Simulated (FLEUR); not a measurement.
# EuO: magnetism against the volume, part 2 of 2

Aim: follow the moments and order energies of EuO as the volume changes.

FLEUR MaX-R8.1; PBE with U = 6 eV on Eu f; all-electron FLAPW, Dirac cores, scalar-relativistic bands.

So far, largest spin moment in the muffin-tin sphere (μB): step 2 (factor 1, start ferro +) 6.95; step 3 (factor 1, start antiferro q=(0,0,1/2) +-) 6.93.

## 4. Factor 1.12, start ferro +

The farthest finished point is shown in full.

The k list default-1 (kpts.xml, not shown) is a Γ-centred 8×8×8 mesh.

inp.xml reads:

```
<?xml version="1.0" encoding="UTF-8" standalone="no"?>
<fleurInput fleurInputVersion="0.39">
   <comment>
      EuO
   </comment>
   <calculationSetup>
      <cutoffs Kmax="3.66" Gmax="11.0" GmaxXC="11.0" numbands="0"/>
      <scfLoop itmax="110" minDistance="0.0001" maxIterBroyd="15" imix="Anderson" alpha="0.05" precondParam="0.0" spinf="2.0" sdNocoIR="T"/>
      <coreElectrons ctail="T" frcor="F" kcrel="0" coretail_lmax="0"/>
      <xcFunctional name="pbe" relativisticCorrections="F"/>
      <magnetism jspins="2"/>
      <soc l_soc="F" theta="0.0" phi="0.0" spav="F"/>
      <expertModes spex="0" secvar="F"/>
      <geometryOptimization l_f="F" forcealpha="1.0" forcemix="BFGS" epsdisp="0.00001" epsforce="0.00001"/>
      <ldaU l_linMix="F" mixParam="0.05" spinf="1.0"/>
   </calculationSetup>
   <cell>
      <bzIntegration valenceElectrons="23.0" mode="hist" fermiSmearingEnergy="0.00183747">
         <kPointListSelection listName="default-1"/>
         <xi:include xmlns:xi="http://www.w3.org/2001/XInclude" href="kpts.xml"> </xi:include>
      </bzIntegration>
      <xi:include xmlns:xi="http://www.w3.org/2001/XInclude" href="sym.xml"> </xi:include>
      <bulkLattice scale="1.0">
         <bravaisMatrix>
            <row-1>    0.0000000000000000     5.0473961955122313     5.0473961955122313</row-1>
            <row-2>    5.0473961955122313     0.0000000000000000     5.0473961955122313</row-2>
            <row-3>    5.0473961955122313     5.0473961955122313     0.0000000000000000</row-3>
         </bravaisMatrix>
      </bulkLattice>
   </cell>
   <atomSpecies>
      <species name="Europium (7.000" element="Eu" atomicNumber="63">
         <mtSphere radius="2.8" gridPoints="925" logIncrement="0.014"/>
         <atomicCutoffs lmax="10" lnonsphr="8"/>
         <electronConfig flipSpins="F">
            <coreConfig>(1s1/2) (2s1/2) (2p1/2) (2p3/2) (3s1/2) (3p1/2) (3p3/2) (4s1/2) (3d3/2) (3d5/2) (4p1/2) (4p3/2) (4d3/2) (4d5/2)</coreConfig>
            <valenceConfig>(5s1/2) (5p1/2) (5p3/2) (6s1/2) (4f5/2) (4f7/2)</valenceConfig>
            <stateOccupation state="(4f5/2)" spinUp="3.0" spinDown="0.0"/>
            <stateOccupation state="(4f7/2)" spinUp="4.0" spinDown="0.0"/>
         </electronConfig>
         <energyParameters s="6" p="6" d="5" f="4"/>
         <ldaU l="3" U="6.0" J="0.0" l_amf="F"/>
         <lo type="SCLO" l="0" n="5" eDeriv="0"/>
         <lo type="SCLO" l="1" n="5" eDeriv="0"/>
      </species>
      <species name="Oxygen (O)" element="O" atomicNumber="8">
         <mtSphere radius="1.64" gridPoints="543" logIncrement="0.02"/>
         <atomicCutoffs lmax="6" lnonsphr="4"/>
         <electronConfig flipSpins="F">
            <coreConfig>(1s1/2)</coreConfig>
            <valenceConfig>(2s1/2) (2p1/2) (2p3/2)</valenceConfig>
            <stateOccupation state="(2p1/2)" spinUp="0.666667" spinDown="0.666667"/>
            <stateOccupation state="(2p3/2)" spinUp="1.333333" spinDown="1.333333"/>
         </electronConfig>
         <energyParameters s="2" p="2" d="3" f="4"/>
      </species>
   </atomSpecies>
   <atomGroups>
      <atomGroup species="Europium (7.000">
         <relPos label="                   1">.0000000000 .0000000000 .0000000000</relPos>
         <force calculate="T" relaxXYZ="TTT"/>
      </atomGroup>
      <atomGroup species="Oxygen (O)">
         <relPos label="                   2">1.000/2.000 1.000/2.000 1.000/2.000</relPos>
         <force calculate="T" relaxXYZ="TTT"/>
      </atomGroup>
   </atomGroups>
   <output dos="F" band="F" slice="F">
      <bandDOS minEnergy="-.5*Htr" maxEnergy="0.5*Htr" sigma="0.015" storeEVData="T"/>
      <plotting iplot="0" polar="F">
         <plot TwoD="T" vec1="  1.0  0.0  0.0" vec2="  0.0  1.0  0.0" vec3="  0.0  0.0  1.0" zero="  0.0  0.0  0.0" file="plot"/>
      </plotting>
      <moessbauerParams electricFieldGradient="F" isomerShift="F" coreHyperfine="F" valenceHyperfine="F"/>
   </output>
</fleurInput>
```

crystal.txt reads:

```
EuO
&input film=F cartesian=F /
0.00000000000  2.67096704110  2.67096704110
2.67096704110  0.00000000000  2.67096704110
2.67096704110  2.67096704110  0.00000000000
1.8897261246
1.0 1.0 1.0

2
63 0.00000000000  0.00000000000  0.00000000000 : 7.000
8 0.50000000000  0.50000000000  0.50000000000

&kpt div1=8 div2=8 div3=8 gamma=T /
```

Command:

```console
$ OMP_NUM_THREADS=1 inpgen -f crystal.txt > inpgen.log  # inp.xml is then edited as shown
$ OMP_NUM_THREADS=1 mpirun -n 8 fleur_MPI > fleur.log
```

Log:

```text
[banner, memory and clock lines left out]
Welcome to FLEUR        (www.flapw.de)
      MaX-Release 8.1          (www.max-centre.eu)

 ========== k-point set info ==========
 Selected k-point list: default-1
 k-point list type: mesh
 0 x 0 x 0
 Number of k points: 32

 [... set-up left out ...]
 Iteration:     1   Distance:      18.68051262 me/bohr^3
 Iteration:     2   Distance:      15.33198401 me/bohr^3
 Iteration:     3   Distance:       6.06119294 me/bohr^3
 Iteration:     4   Distance:       5.60418000 me/bohr^3
 Iteration:     5   Distance:       5.04967581 me/bohr^3
[...]
[... left out ...]
            <freeEnergy value="-10927.8409228597"/>
            <extrapolationTo0K value="-10927.8409228597"/>
         </totalEnergy>
         [... left out ...]
         <ldaUDensityMatrixConvergence>
            <distance spin="1" distance="0.000000"/>
            <distance spin="2" distance="0.000000"/>
         </ldaUDensityMatrixConvergence>
         <densityConvergence units="me/bohr^3">
            <chargeDensity spin="1" distance="0.0000466892"/>
            <chargeDensity spin="2" distance="0.0000234440"/>
            <overallChargeDensity distance="0.0000533932"/>
            <spinDensity distance="0.0000510702"/>
         </densityConvergence>
      </iteration>
```

It took 17 s on 8 MPI ranks of Arm Neoverse N1, shared host; peak memory 0.39 GiB; 2.2 min of CPU time.

Spin moment in the muffin-tin sphere by atom:

| atom | spin moment in the muffin-tin sphere (μB) |
| --- | --- |
| Eu1 | 6.96 |
| O2 | -0.09 |

Numbers from this step:

| Quantity | Value |
| --- | --- |
| free energy | -297361.7002 eV |
| program's band gap on this mesh (in a metal only a level spacing) | 0.8536 eV |
| magnetization | 7 μB |
| final state | ferromagnetic, with opposed induced moments |

After 19 cycles the largest moment stands at 6.96 μB.

## 5. Factor 1.12, start antiferro q=(0,0,1/2) +-

The k list default-1 (kpts.xml, not shown) is a Γ-centred 8×8×4 mesh.

inp.xml, as its differences from that of step 4:

```diff
@@ -17,3 +17,3 @@
    <cell>
-      <bzIntegration valenceElectrons="23.0" mode="hist" fermiSmearingEnergy="0.00183747">
+      <bzIntegration valenceElectrons="46.0" mode="hist" fermiSmearingEnergy="0.00183747">
          <kPointListSelection listName="default-1"/>
@@ -24,5 +24,5 @@
          <bravaisMatrix>
-            <row-1>    0.0000000000000000     5.0473961955122313     5.0473961955122313</row-1>
-            <row-2>    5.0473961955122313     0.0000000000000000     5.0473961955122313</row-2>
-            <row-3>    5.0473961955122313     5.0473961955122313     0.0000000000000000</row-3>
+            <row-1>    0.0000000000188973     5.0473961955311291     5.0473961954933344</row-1>
+            <row-2>    5.0473961955311291     0.0000000000188973     5.0473961954933344</row-2>
+            <row-3>   10.0947923908921826    10.0947923908921826     0.0000000000377945</row-3>
          </bravaisMatrix>
@@ -39,2 +39,16 @@
             <stateOccupation state="(4f7/2)" spinUp="4.0" spinDown="0.0"/>
+         </electronConfig>
+         <energyParameters s="6" p="6" d="5" f="4"/>
+         <ldaU l="3" U="6.0" J="0.0" l_amf="F"/>
+         <lo type="SCLO" l="0" n="5" eDeriv="0"/>
+         <lo type="SCLO" l="1" n="5" eDeriv="0"/>
+      </species>
+      <species name="Europium (-7.000" element="Eu" atomicNumber="63">
+         <mtSphere radius="2.8" gridPoints="925" logIncrement="0.014"/>
+         <atomicCutoffs lmax="10" lnonsphr="8"/>
+         <electronConfig flipSpins="F">
+            <coreConfig>(1s1/2) (2s1/2) (2p1/2) (2p3/2) (3s1/2) (3p1/2) (3p3/2) (4s1/2) (3d3/2) (3d5/2) (4p1/2) (4p3/2) (4d3/2) (4d5/2)</coreConfig>
+            <valenceConfig>(5s1/2) (5p1/2) (5p3/2) (6s1/2) (4f5/2) (4f7/2)</valenceConfig>
+            <stateOccupation state="(4f5/2)" spinUp="0.0" spinDown="3.0"/>
+            <stateOccupation state="(4f7/2)" spinUp="0.0" spinDown="4.0"/>
          </electronConfig>
@@ -62,4 +76,9 @@
       </atomGroup>
+      <atomGroup species="Europium (-7.000">
+         <relPos label="                   2">.0000000000 .0000000000 1.000/2.000</relPos>
+         <force calculate="T" relaxXYZ="TTT"/>
+      </atomGroup>
       <atomGroup species="Oxygen (O)">
-         <relPos label="                   2">1.000/2.000 1.000/2.000 1.000/2.000</relPos>
+         <relPos label="                   3">1.000/2.000 1.000/2.000 1.000/4.000</relPos>
+         <relPos label="                   4">1.000/2.000 1.000/2.000 -1.000/4.000</relPos>
          <force calculate="T" relaxXYZ="TTT"/>
```

crystal.txt reads:

```
EuO
&input film=F cartesian=F /
0.00000000001  2.67096704111  2.67096704109
2.67096704111  0.00000000001  2.67096704109
5.34193408213  5.34193408213  0.00000000002
1.8897261246
1.0 1.0 1.0

4
63 0.00000000000  0.00000000000  0.00000000000 : 7.000
63 0.00000000000  0.00000000000  0.50000000000 : -7.000
8 0.50000000000  0.50000000000  0.25000000000
8 0.50000000000  0.50000000000  0.75000000000

&kpt div1=8 div2=8 div3=4 gamma=T /
```

Log:

```text
[banner, memory and clock lines left out]
Welcome to FLEUR        (www.flapw.de)
      MaX-Release 8.1          (www.max-centre.eu)

 ========== k-point set info ==========
 Selected k-point list: default-1
 k-point list type: mesh
 0 x 0 x 0
 Number of k points: 80

 [... set-up left out ...]
 Iteration:     1   Distance:      18.66545684 me/bohr^3
 Iteration:     2   Distance:      15.32764699 me/bohr^3
 Iteration:     3   Distance:       6.07400871 me/bohr^3
 Iteration:     4   Distance:       6.01564377 me/bohr^3
 Iteration:     5   Distance:       5.14890513 me/bohr^3
[...]
[... left out ...]
            <freeEnergy value="-21855.6810803854"/>
            <extrapolationTo0K value="-21855.6810803854"/>
         </totalEnergy>
         [... left out ...]
         <ldaUDensityMatrixConvergence>
            <distance spin="1" distance="0.000001"/>
            <distance spin="2" distance="0.000001"/>
         </ldaUDensityMatrixConvergence>
         <densityConvergence units="me/bohr^3">
            <chargeDensity spin="1" distance="0.0000422893"/>
            <chargeDensity spin="2" distance="0.0000404286"/>
            <overallChargeDensity distance="0.0000541910"/>
            <spinDensity distance="0.0000625224"/>
         </densityConvergence>
      </iteration>
```

Wall time 77 s (8 MPI ranks); peak memory 0.69 GiB; 10 min of CPU time.

This step gave:

```yaml
free_energy: -594723.3795 eV
program_s_band_gap_on_this_mesh_in_a_metal_only_a_level_spacing: 1.409 eV
magnetization: 0 μB
final_state: antiferromagnetic
largest_moment: 6.950 μB
```

After 18 cycles the largest moment stands at 6.95 μB.

## 6. Trends

In all 18 runs were made at the factors 0.88, 0.91, 0.94, 0.97, 1, 1.03, 1.06, 1.09 and 1.12, of which 18 converged. The tables hold the factors at which the parallel start converged, and CPU times count converged runs alone. Differences are of free energies.

Final states:

```
volume factor                                      ferro +  antiferro q=(0,0,1/2) +-  CPU time (s)
         0.88  ferromagnetic, with opposed induced moments         antiferromagnetic         597.6
         0.91  ferromagnetic, with opposed induced moments         antiferromagnetic         583.7
         0.94  ferromagnetic, with opposed induced moments         antiferromagnetic         607.2
         0.97  ferromagnetic, with opposed induced moments         antiferromagnetic         599.3
            1  ferromagnetic, with opposed induced moments         antiferromagnetic         654.2
         1.03  ferromagnetic, with opposed induced moments         antiferromagnetic         667.4
         1.06  ferromagnetic, with opposed induced moments         antiferromagnetic         696.9
         1.09  ferromagnetic, with opposed induced moments         antiferromagnetic         717.3
         1.12  ferromagnetic, with opposed induced moments         antiferromagnetic         745.2
```

Energy over the lowest point, ferro + against volume factor:

| volume factor | energy over the lowest point, ferro + (meV a primitive cell) |
| --- | --- |
| 0.8800 | 279 |
| 0.9100 | 177 |
| 0.9400 | 94.3 |
| 0.9700 | 43.2 |
| 1.0000 | 12.9 |
| 1.0300 | 0 |
| 1.0600 | 2.88 |
| 1.0900 | 28.3 |
| 1.1200 | 57.3 |

Largest sphere moment against volume factor:

```csv
volume factor,ferro + (μB),"antiferro q=(0,0,1/2) +- (μB)"
0.8800,6.94,6.90
0.9100,6.94,6.91
0.9400,6.95,6.92
0.9700,6.95,6.93
1.0000,6.95,6.93
1.0300,6.95,6.94
1.0600,6.96,6.94
1.0900,6.96,6.95
1.1200,6.96,6.95
```

The net moment, ferro + stays at 7 μB a primitive cell for volume factor from 0.88 to 1.12.

The energy less that of the parallel start, antiferro q=(0,0,1/2) +- by volume factor:

```csv
volume factor,"energy less that of the parallel start, antiferro q=(0,0,1/2) +- (meV a seeded atom)"
0.8800,38.2
0.9100,32.2
0.9400,26.9
0.9700,22.4
1.0000,18.9
1.0300,16.2
1.0600,13.9
1.0900,12.0
1.1200,10.4
```

## 7. Summary of results

| Quantity | Value |
| --- | --- |
| largest moment, parallel start | 6.94 μB at 0.88, 6.96 μB at 1.12 |
| net moment, parallel start | 7 to 7 μB a primitive cell |
| start antiferro q=(0,0,1/2) +- less the parallel start | +38.2 meV at 0.88, +10.4 meV at 1.12, a seeded atom |

**Reading.** The largest moment of the parallel start goes from 6.94 μB at 0.88 to 6.96 μB at 1.12. Its energy is least at 1.03 of the points run. The start antiferro q=(0,0,1/2) +- lies over the parallel start at every point where both finished. The opposed order is one of several, taken for its small cell; another can lie lower, so the scan does not name the ground state. Atoms were not relaxed at any point. The f shell is half filled, so the spin-only picture is fair.

[Logs and program files are shortened in this print: banners, set-up blocks, solver, clock and traceback lines can be left out without a mark of their own.]

[Logs are printed without paths, hosts, clocks, repeated set-up lines and the standing remarks that a program may print on its own settings, such as how far it seeks lower states.]

[Hosts, paths, dates, database ids (printed as entryN), source tags and the programs' standing remarks are cut or masked in the printed files.]

[Where a cell is said to come from a database of computed structures, the database is the Materials Project.]
